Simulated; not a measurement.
## Mg2Ge (Fm-3m): modes against uniaxial strain along [001]

Wanted: the shifts of the zone-centre modes of Mg2Ge (Fm-3m) with strain.

Method: DFT PBEsol, scalar-relativistic, plane waves, PAW; PAW set soft_1.

The database entry behind the starting cell differs from later determinations by our own check (0.1 to 0.3 % short, probably kX units), so it need not match the best structure at ambient conditions.

## 1. The structure

It takes space group Fm-3m (No. 225, cubic). The conventional cell has a = 6.378 Å, b = 6.378 Å, c = 6.378 Å, α = 90.00°, β = 90.00°, γ = 90.00°. Mg has 4 Ge at 2.76 Å nearest. Nearest to Ge lie 8 Mg at 2.76 Å. Farther neighbours are not listed.

## 2. Bringing the structure to rest

Harmonic phonons are second derivatives at a point where the forces vanish, and they are wanted at zero stress, so atoms and cell are relaxed first.

input.yaml reads:

```yaml
crystal:
  lattice:
    - [0.0, 3.189, 3.189]
    - [3.189, 0.0, 3.189]
    - [3.189, 3.189, 0.0]
  atoms:
    - { symbol: Mg, position: [0.25, 0.25, 0.25] }
    - { symbol: Mg, position: [0.75, 0.75, 0.75] }
    - { symbol: Ge, position: [0.0, 0.0, 0.0] }
kpoints:
  mp_grid: { grid: [10, 10, 10] }
hamiltonian:
  xc: pbesol
  pseudopotentials: { kind: paw, paw: { folder: soft_1 }, xc_functional: pbe }
scf:
  occupations: { method: gaussian, width: 0.01 }
output:
  forces: true
  stress: true
  eigenvalues: true
relax:
  adjacent_minimum: "off"
  f_tol: 0.005
  max_steps: 80
  cell: { stress_tol: 0.05 }
```

The run is started by

```bash
$ dft run input.yaml --threads 4 --pin off --max-ram 10240MiB --backend cpu --events-out ev --progress --plain --runs-dir out
```

Numbers of over 12 decimals in the logs are rounded to 6 here.

Log:

```text
Engine: dft, aarch64-unknown-linux-gnu
Pseudopotentials: kind: paw
Pseudopotential: Mg, paw, valence charge 10, recommended cutoff 420 eV (normal), soft_1/Mg.paw
Pseudopotential: Ge, paw, valence charge 14, recommended cutoff 420 eV (normal), soft_1/Ge.paw
Functional definition: PBEsol
  exchange = pbesol_x
  correlation = pbesol_c
Crystal: 3 atoms, lattice volume = 64.862 Å³
Basis set: ecut = 420 eV, 1243 PW (Γ), exchange–correlation on 64×64×64 points (8 copies of the dense FFT grid, shifted against one another)
Bands: 21, of which v1, the nominal top of the filled ones, is band 17 counted from 1 (16 counted from 0)
Symmetry: 48 space group operations
Space group: Fm-3m (ITA 225), of the structure as read, at distance tolerance 4.0e-5 Å
k-points: 47 of 1000
Non-local potential: Mg, projectors of the file, l = 0: 3, l = 1: 2, l = 2: 1
Non-local potential: Ge, projectors of the file, l = 0: 2, l = 1: 2, l = 2: 3, l = 3: 1
PAW form: soft (Blöchl's): semilocal exchange-correlation on the pseudo side does not see the compensation charge
PAW frozen core: Mg, regenerated for the run's functional, and the local potential with it (the file was generated under x = pbe(κ = 0.804, μ = 0.219515), c = pbe(β = 0.066725))
PAW frozen core: Ge, regenerated for the run's functional, and the local potential with it (the file was generated under x = pbe(κ = 0.804, μ = 0.219515), c = pbe(β = 0.066725))
PAW one-centre angular grid: Mg, 110 points (default); XC on 64 Gauss nodes
PAW one-centre angular grid: Ge, 590 points (default); XC on 64 Gauss nodes
Initial density: superposition of atomic densities (chi_scale 0.1, normalization cell, long waves kept (reshape's long-wave potential 0.00 eV rms))
Initial wavefunctions: pseudopotential atomic-orbital guess
Functional: x = pbesol(κ = 0.804, μ = 0.123457), c = pbesol(β = 0.046)
SCF iter   1: F=—  HF=-8078.546802 eV  |F-HF|=—  |Δ(HF+E_count)|=         —  Δρ=3.25e-2  dr2=5.53e-1  ethr=3.10e-3  ⟨swp⟩=6.1  Hψ=4444  notcnv=0
preconditioner: auto → none  [insulator: Δε(μ)=0.253 eV  Ē_g=7.514 eV  σ=0.010 eV  W_gap=1.00  n_scr=14 (ndim 8)  ℏωp=13.0 eV  f_vac=0.000  D(μ)=0.00/eV (n_scr^D=0)  ε∞_Penn≈4.0]
SCF iter   2: F=—  HF=-8078.452302 eV  |F-HF|=—  |Δ(HF+E_count)|=   9.45e-2  Δρ=1.32e-2  dr2=8.56e-2  ethr=1.63e-3  ⟨swp⟩=2.0  Hψ=1973  notcnv=0
SCF iter   3: F=—  HF=-8078.463223 eV  |F-HF|=—  |Δ(HF+E_count)|=   1.09e-2  Δρ=3.07e-3  dr2=5.22e-3  ethr=2.52e-4  ⟨swp⟩=2.0  Hψ=1598  notcnv=0
SCF iter   4: F=—  HF=-8078.462072 eV  |F-HF|=—  |Δ(HF+E_count)|=   1.15e-3  Δρ=1.35e-3  dr2=4.76e-4  ethr=1.54e-5  ⟨swp⟩=2.5  Hψ=1646  notcnv=0
SCF iter   5: F=—  HF=-8078.462396 eV  |F-HF|=—  |Δ(HF+E_count)|=   3.24e-4  Δρ=2.65e-4  dr2=4.35e-5  ethr=1.40e-6  ⟨swp⟩=2.0  Hψ=1595  notcnv=0
SCF iter   6: F=—  HF=-8078.462376 eV  |F-HF|=—  |Δ(HF+E_count)|=   2.04e-5  Δρ=1.23e-5  dr2=3.54e-8  ethr=2.94e-10  ⟨swp⟩=5.1  Hψ=5408  notcnv=0
SCF iter   7: F=-8078.462376 eV  HF=-8078.462376 eV  |F-HF|=1.09e-9  |Δ(HF+E_count)|=   5.81e-8  Δρ=2.29e-6  dr2=1.37e-9  ethr=1.04e-10  ⟨swp⟩=4.3  Hψ=3311  notcnv=0
SCF 1 converged in 7 iterations: F = -8078.462376 eV  dr2 = 1.37e-9
  greatest PAW one-centre occupation: 1.000 electrons in one spin orbital (limit 2), on the Mg atom at site 1 (counted from 0), in its partial waves of l = 0
relax step   1: F+E_penalty+E_count = -8078.46237582 eV  Δ(F+E_penalty+E_count) = +0.000e0 eV  max|allowed force component| = 3.392e-17 eV/Å  Δτ_max = 0.0000 Å  P = -0.345 GPa  Ω = 64.862 Å³  (7 SCF iters, dr2 threshold 1.00e-7 eV, accepted)
Crystal: 3 atoms, lattice volume = 64.343 Å³
Initial density: handed on by an earlier stage of this run
Initial wavefunctions: those handed on with the density
iter 1 solved again at ethr=1.58e-7 eV; its pass at ethr=3.10e-3 eV (dr2=5.36e-5 eV) is discarded
SCF iter   1: F=—  HF=-8078.462867 eV  |F-HF|=—  |Δ(HF+E_count)|=         —  Δρ=2.40e-4  dr2=5.01e-5  ethr=1.58e-7  ⟨swp⟩=2.5  Hψ=5357  notcnv=0
preconditioner: auto → none  [insulator: Δε(μ)=0.083 eV  Ē_g=7.441 eV  σ=0.010 eV  W_gap=1.00  n_scr=14 (ndim 8)  ℏωp=13.1 eV  f_vac=0.021  D(μ)=0.00/eV (n_scr^D=0)  ε∞_Penn≈4.1]
SCF iter   2: F=—  HF=-8078.462852 eV  |F-HF|=—  |Δ(HF+E_count)|=   1.45e-5  Δρ=1.12e-4  dr2=8.45e-6  ethr=1.47e-7  ⟨swp⟩=1.0  Hψ=987  notcnv=0
SCF iter   3: F=-8078.462851 eV  HF=-8078.462851 eV  |F-HF|=5.24e-8  |Δ(HF+E_count)|=   1.26e-6  Δρ=1.53e-5  dr2=1.30e-7  ethr=8.75e-10  ⟨swp⟩=4.0  Hψ=4038  notcnv=0
SCF 2 converged in 3 iterations: F = -8078.462851 eV  dr2 = 1.30e-7
relax step   2: F+E_penalty+E_count = -8078.46285069 eV  Δ(F+E_penalty+E_count) = -4.749e-4 eV  max|allowed force component| = 4.857e-17 eV/Å  Δτ_max = 0.0000 Å  P = +0.073 GPa  Ω = 64.343 Å³  energy of the carried Pulay correction = +2.944e-5 eV  (3 SCF iters, dr2 threshold 2.98e-7 eV, accepted)
Crystal: 3 atoms, lattice volume = 64.433 Å³
iter 1 solved again at ethr=2.79e-9 eV; its pass at ethr=3.10e-3 eV (dr2=9.48e-7 eV) is discarded
SCF iter   1: F=—  HF=-8078.462870 eV  |F-HF|=—  |Δ(HF+E_count)|=         —  Δρ=2.95e-5  dr2=8.17e-7  ethr=2.79e-9  ⟨swp⟩=3.0  Hψ=5415  notcnv=0
preconditioner: auto → none  [insulator: Δε(μ)=0.082 eV  Ē_g=7.434 eV  σ=0.010 eV  W_gap=1.00  n_scr=14 (ndim 8)  ℏωp=13.1 eV  f_vac=0.023  D(μ)=0.00/eV (n_scr^D=0)  ε∞_Penn≈4.1]
SCF iter   2: F=—  HF=-8078.462866 eV  |F-HF|=—  |Δ(HF+E_count)|=   4.27e-6  Δρ=1.38e-5  dr2=1.43e-7  ethr=2.40e-9  ⟨swp⟩=2.1  Hψ=1535  notcnv=0
SCF iter   3: F=-8078.462866 eV  HF=-8078.462866 eV  |F-HF|=1.01e-8  |Δ(HF+E_count)|=   3.75e-8  Δρ=2.98e-6  dr2=8.23e-9  ethr=3.93e-11  ⟨swp⟩=2.9  Hψ=3809  notcnv=0
SCF 3 converged in 3 iterations: F = -8078.462866 eV  dr2 = 8.23e-9
relax step   3: F+E_penalty+E_count = -8078.46286594 eV  Δ(F+E_penalty+E_count) = -1.525e-5 eV  max|allowed force component| = 6.900e-17 eV/Å  Δτ_max = 0.0000 Å  P = -0.001 GPa  Ω = 64.433 Å³  energy of the carried Pulay correction = +2.431e-5 eV  (3 SCF iters, dr2 threshold 1.33e-8 eV, accepted)
Initial wavefunctions: pseudopotential atomic-orbital guess (no wavefunctions were taken with the density)
iter 1 solved again at ethr=4.00e-8 eV; its pass at ethr=3.10e-3 eV (dr2=1.36e-5 eV) is discarded
SCF iter   1: F=—  HF=-8078.462846 eV  |F-HF|=—  |Δ(HF+E_count)|=         —  Δρ=3.92e-6  dr2=9.11e-9  ethr=4.00e-8  ⟨swp⟩=4.0  Hψ=7382  notcnv=0
SCF iter   2: F=—  HF=-8078.462842 eV  |F-HF|=—  |Δ(HF+E_count)|=   3.54e-6  Δρ=1.76e-6  dr2=6.06e-10  ethr=2.68e-11  ⟨swp⟩=2.8  Hψ=1954  notcnv=0
SCF iter   3: F=—  HF=-8078.462842 eV  |F-HF|=—  |Δ(HF+E_count)|=  3.69e-10  Δρ=8.53e-7  dr2=1.89e-10  ethr=1.78e-12  ⟨swp⟩=2.0  Hψ=1410  notcnv=0
SCF iter   4: F=-8078.462842 eV  HF=-8078.462842 eV  |F-HF|=1.82e-12  |Δ(HF+E_count)|=  6.91e-11  Δρ=7.56e-8  dr2=1.75e-12  ethr=1.00e-12  ⟨swp⟩=4.4  Hψ=4598  notcnv=0
SCF 4 converged in 4 iterations: F = -8078.462842 eV  dr2 = 1.75e-12
relax step   4: F+E_penalty+E_count = -8078.46284204 eV  Δ(F+E_penalty+E_count) = +2.390e-5 eV  max|allowed force component| = 7.710e-17 eV/Å  Δτ_max = 0.0000 Å  P = -0.000 GPa  Ω = 64.433 Å³  stress off target by 4.67e-4 GPa  SCF on the basis re-selected at this cell (its energy is not comparable with the rows above)  (4 SCF iters)
basis re-selected at this cell: Δ(F+E_penalty+E_count) = +2.390e-5 eV, ΔP = +0.000 GPa vs the last step (what re-selecting the basis moved, of the pressure what is left beyond the Pulay correction that the steps carried, after the strain that the cell walked since its last selection, with what the two solves' SCF thresholds leave and, on support functions, any second-order correction that the steps lacked; it is no m [...]
SCF converged after 4 iterations
Free energy (F): -8078.462842 eV
Harris-Foulkes:  -8078.462842 eV  (|F-HF|=1.82e-12)
Internal energy: -8078.462842 eV  (E = F + TS)
E sigma→0 (E₀):  -8078.462842 eV
Fermi energy:    6.899770 eV
--- Per-component energies (eV) ---
  E_band       = -849.864907
  E_kinetic    = 233.668528
  E_local      = -5694.027558  (includes V_loc(G=0)·N_el)
  E_nonlocal   = 610.539239
  E_hartree    = 2255.360300
  E_xc         = -124.032826
  E_vxc        = -133.843157  (∫ρ·V_xc dr)
  E_paw        = -2552.264597  (= ΣΔE_a)
  E_vpaw       = -376.922241  (= ΣTr[D̂ρ^β])
  E_aug_tail   = -0.000311  (compensation charges beyond the density's cutoff)
  E_ewald      = -2808.741280
  E_core_change = 1.035662  (= ΣΔE_core)
  E_smearing   = -0.000000  (= −TS)
  E_closure    = 0.000000  (closes the sum)
  Σ components = -8078.462842   (vs F -8078.462842, Δ=0.00e0)
--- Forces (eV/Å), atoms counted from 1 ---
  atom   1  Mg     0.00000000     0.00000000     0.00000000
  atom   2  Mg    -0.00000000    -0.00000000    -0.00000000
  atom   3  Ge     0.00000000    -0.00000000     0.00000000
  max |Σ_I F_I| component: 4.63e-17 eV/Å
--- Stress (GPa, compression-positive) ---
       -0.000467      -0.000000      -0.000000
       -0.000000      -0.000467      -0.000000
       -0.000000      -0.000000      -0.000467
  P = ⅓ Tr σ = -0.0005 GPa (-0.005 kbar)
--- Band table (eV; the first three rows and the last of 47) ---
  k-point 0: bands = [... 13 lower, -2.9321, 6.8588, 6.8588, 6.8588, 7.8929, 9.6981, 9.6981, 9.6981]
  k-point 1: bands = [... 13 lower, -2.8477, 5.8488, 6.7528, 6.7528, 8.4576, 9.8901, 9.8901, 9.9630]
  k-point 2: bands = [... 13 lower, -2.6046, 4.4810, 6.5279, 6.5279, 8.4161, 10.1599, 10.1599, 11.0466]
  k-point 46: bands = [... 13 lower, -1.1893, 2.8693, 3.5301, 4.1744, 9.0587, 9.7535, 11.2064, 11.6581]
--- Relaxed structure (3 steps of the walk, 3 accepted, 1 SCFs on fresh bases) ---
  F+E_penalty+E_count = -8078.46284204 eV   max|allowed force component| = 7.710e-17 eV/Å   (the final SCF, on the basis selected at the relaxed cell)
  cell:  # Å, volume = 64.4332 Å³
    - [0, 3.181948, 3.181948]
    - [3.181948, 0, 3.181948]
    - [3.181948, 3.181948, 0]
  atoms:
    - { symbol: Mg, position: [0.25, 0.25, 0.25] }
    - { symbol: Mg, position: [0.750000, 0.750000, 0.750000] }
    - { symbol: Ge, position: [0, 0, 0] }
```

It took 4 s on 4 threads of Arm Neoverse V1, shared host; peak memory 0.39 GiB; 14 s of CPU time.

Relaxation path:

```csv
step,energy less that of the first step (eV),largest force component (eV/Å),pressure (GPa),volume (Å³)
1,0.0000,0.0000,-0.34,64.86
2,-0.0005,0.0000,0.07,64.34
3,-0.0005,0.0000,0.00,64.43
4*,-0.0005,0.0000,0.00,64.43
```

Relaxation steps marked * repeat the geometry before them on a plane-wave basis chosen anew for their cell, so energy and pressure can jump there.

Forces are held to the 48 operations that the run works with; a distortion that breaks them can't arise in this run.

```csv
"conventional cell, symmetrised",before,after,change
a (Å),6.378,6.364,-0.2 %
b (Å),6.378,6.364,-0.2 %
c (Å),6.378,6.364,-0.2 %
volume (Å³/atom),21.62,21.48,-0.7 %
```

The relaxed structure:

```xyz
3
Lattice="0.0000 3.1819 3.1819 3.1819 0.0000 3.1819 3.1819 3.1819 0.0000" Properties=species:S:1:pos:R:3 pbc="T T T"
Mg    1.5910    1.5910    1.5910
Mg    4.7729    4.7729    4.7729
Ge    0.0000    0.0000    0.0000
```

This step gave:

```yaml
pressure: -4.67e-4 GPa
gap_on_the_k_mesh: 0.08199 eV
volume_per_atom: 21.48 Å³
```

In this step the volume went from 21.62 to 21.48 Å³/atom.

## 3. Tight relaxation

Phonons need small forces and stress, so the relaxation is finished with tight tolerances on 12×12×12 k points.

input.yaml, the sections that differ from step 2:

```yaml
crystal:
  lattice:
    - [0.0, 3.1819484385, 3.1819484385]
    - [3.1819484385, 0.0, 3.1819484385]
    - [3.1819484385, 3.1819484385, 0.0]
  atoms:
    - { symbol: Mg, position: [0.25, 0.25, 0.25] }
    - { symbol: Mg, position: [0.75, 0.75, 0.75] }
    - { symbol: Ge, position: [0.0, 0.0, 0.0] }
kpoints:
  mp_grid: { grid: [12, 12, 12] }
relax:
  adjacent_minimum: "off"
  f_tol: 0.001
  max_steps: 60
  cell: { stress_tol: 0.01 }
# hamiltonian, scf, output: as in step 2
```

Log:

```text
[...]
Crystal: 3 atoms, lattice volume = 64.433 Å³
Basis set: ecut = 420 eV, 1243 PW (Γ), exchange–correlation on 64×64×64 points (8 copies of the dense FFT grid, shifted against one another)
Bands: 21, of which v1, the nominal top of the filled ones, is band 17 counted from 1 (16 counted from 0)
Symmetry: 48 space group operations
[...]
k-points: 72 of 1728
[...]
--- Relaxed structure (1 steps of the walk, 1 accepted, 1 SCFs on fresh bases) ---
[...]
cell:  # Å, volume = 64.4332 Å³
    - [0.0, 3.1819484385, 3.1819484385]
    - [3.1819484385, 0.0, 3.1819484385]
    - [3.1819484385, 3.1819484385, 0.0]
  atoms:
    - { symbol: Mg, position: [0.25, 0.25, 0.25] }
    - { symbol: Mg, position: [0.750000, 0.750000, 0.750000] }
    - { symbol: Ge, position: [0.0, 0.0, 0.0] }
[key lines of the parts left out:]
SCF converged after 5 iterations
Free energy (F): -8078.463689 eV
Fermi energy:    6.899448 eV
P = ⅓ Tr σ = 0.0051 GPa (0.051 kbar)
```

The job ended after 3.5 s (4 threads; peak memory 0.4 GiB).

Little changed from the start: no atom moved by 0.005 Å and no cell edge by 0.1 %.

Numbers from this step:

```
pressure          : 0.005096 GPa
gap on the k-mesh : 0.08256 eV
```

The forces vanish by symmetry and the pressure is 0.005 GPa, within the tolerances set. The cell now holds 21.48 Å³/atom.

## 4. Modes at rest

The force constants come from the linear response of the density to a displacement.

The modes at rest are the reference of the series.

input.yaml, as its differences from that of step 3:

```diff
@@ -17,9 +17,4 @@
 output:
-  forces: true
-  stress: true
   eigenvalues: true
-relax:
-  adjacent_minimum: "off"
-  f_tol: 0.001
-  max_steps: 60
-  cell: { stress_tol: 0.01 }
+phonons:
+  method: dfpt
```

Log:

```text
zone centre: on kpoints.mp_grid the ground state, and the responses unless they are solved on pairs of k-points, stand on 163 of the mesh's 1728 k-points, reduced under 8 symmetry operations, with k and −k counted as one. Each operation leaves every solved displacement unchanged or reverses it
[...]
Crystal: 3 atoms, lattice volume = 64.433 Å³
Basis set: ecut = 420 eV, 1243 PW (Γ), exchange–correlation on 64×64×64 points (8 copies of the dense FFT grid, shifted against one another)
Bands: 21, of which v1, the nominal top of the filled ones, is band 17 counted from 1 (16 counted from 0)
Symmetry: 48 space group operations
k-points: 163 of 1728 (irreducible under 8 space group operations, time reversal used)
[...]
SCF iter   1: F=—  HF=-8078.548811 eV  |F-HF|=—  |Δ(HF+E_count)|=         —  Δρ=3.26e-2  dr2=5.54e-1  ethr=3.10e-3  ⟨swp⟩=6.1  Hψ=15462  notcnv=0
[...]
SCF iter   9: F=-8078.463689 eV  HF=-8078.463689 eV  |F-HF|=0.00e0  |Δ(HF+E_count)|=  8.19e-12  Δρ=2.18e-8  dr2=1.07e-13  ethr=1.00e-12  ⟨swp⟩=5.2  Hψ=13899  notcnv=0
the search or the solves at the SCF's close seem to have found levels that the self-consistency loop had missed (the run counts 2). By its estimate they hold under 1e-12 electrons; where the run keeps them, the occupations were computed again with them
SCF 1 converged in 9 iterations: F = -8078.463689 eV  dr2 = 1.07e-13
[...]
DFPT response loops at Γ: preconditioner auto → Resta (q_TF=auto, 2.453 Å⁻¹)  ε∞=27.0 (no band partly filled); β = 1.00, the filter's whole step (`scf.mixing.beta` (0.50) is not read by the response loops at its default; to damp them type it under 1.00, their step now; it binds the ground state too); Broyden in place of MSR1
SCF converged after 9 iterations
Free energy (F): -8078.463689 eV
[...]
Internal energy: -8078.463689 eV  (E = F + TS)
E sigma→0 (E₀):  -8078.463689 eV
Fermi energy:    6.899448 eV
[...]
--- Band table (eV; the first three rows and the last of 163) ---
  k-point 0: bands = [... 13 lower, -2.9327, 6.8582, 6.8582, 6.8582, 7.8925, 9.6980, 9.6980, 9.6980]
  k-point 1: bands = [... 13 lower, -2.8739, 6.0739, 6.7823, 6.7823, 8.3838, 9.8366, 9.8366, 9.8598]
  k-point 2: bands = [... 13 lower, -2.7023, 4.9296, 6.6061, 6.6061, 8.4873, 10.1046, 10.1046, 10.6333]
  k-point 162: bands = [... 13 lower, -1.1870, 3.1719, 3.1719, 4.1244, 9.5963, 10.5904, 10.6732, 10.6732]
--- Phonons (Γ-DFPT): 2 representative perturbations + reference, on 163 of 1728 k-points (Σ response iterations 6) ---
  k mesh reduced under 8 symmetry operations, with k and −k counted as one. Each operation leaves every solved displacement unchanged or reverses it
  ASR residual: 2.300e-5 → 0.000e0 eV/Å²; symmetrization residual: 4.845e-7 eV/Å²
  ASR residual per site (eV/Å²): 2.30e-5 2.30e-5 7.03e-7
  Γ frequencies (cm⁻¹): 0.00 0.00 0.00 215.80 215.80 215.80 255.43 255.43 255.43
  non-analytic LO–TO correction: not included (Born effective charges unavailable; polar crystals: no LO–TO splitting at Γ)
```

Wall time 16 s (4 threads); peak memory 0.85 GiB; 61 s of CPU time.

Reading the cycles: dr2 is the Hartree energy of the density residual (eV), the measure of convergence; HF is the Harris–Foulkes estimate of the energy, which meets the free energy F at convergence.

This step gave:

```yaml
sum_rule_residual_before_enforcement: 2.30e-5 eV/Å²
point_group: m-3m
highest_optical_mode_at_the_zone_centre_no_lo_to_term: 255.4 cm⁻¹
lowest_optical_zone_centre_mode: 215.8 cm⁻¹
```

Without the LO-TO term. Patterns of degenerate modes are one choice out of their space. The modes at Γ (shares of kinetic energy by element, %):

```csv
mode,frequency (cm⁻¹),symmetry,Mg %,Ge %
1,0.0,acoustic,40,60
2,0.0,acoustic,40,60
3,0.0,acoustic,40,60
4,215.8,T1u,60,40
5,215.8,T1u,60,40
6,215.8,T1u,60,40
7,255.4,T2g,100,0
8,255.4,T2g,100,0
9,255.4,T2g,100,0
```

Displacements in mode 4 (215.8 cm⁻¹), the largest set to 1:
```
Mg1 -1.00  0.00  0.00
Mg2 -1.00  0.00  0.00
Ge3  0.67  0.00  0.00
```

Displacements in mode 7 (255.4 cm⁻¹), the largest set to 1:
```
Mg1 -1.00  0.00  0.00
Mg2  1.00  0.00  0.00
Ge3  0.00  0.00  0.00
```

Before it was imposed, the acoustic sum rule was missed by 2.3e-5 eV/Å². Small misses are needed for a sound result but don't prove that mesh and cutoff are converged. The lowest optical mode is real, 216 cm⁻¹.

(Part 1 of 2 ends here.)

[Logs are printed without paths, hosts, clocks, repeated set-up lines and the standing remarks that a program may print on its own settings, such as how far it seeks lower states.]

[Hosts, paths, dates, database ids (printed as entryN), source tags and the programs' standing remarks are cut or masked in the printed files.]
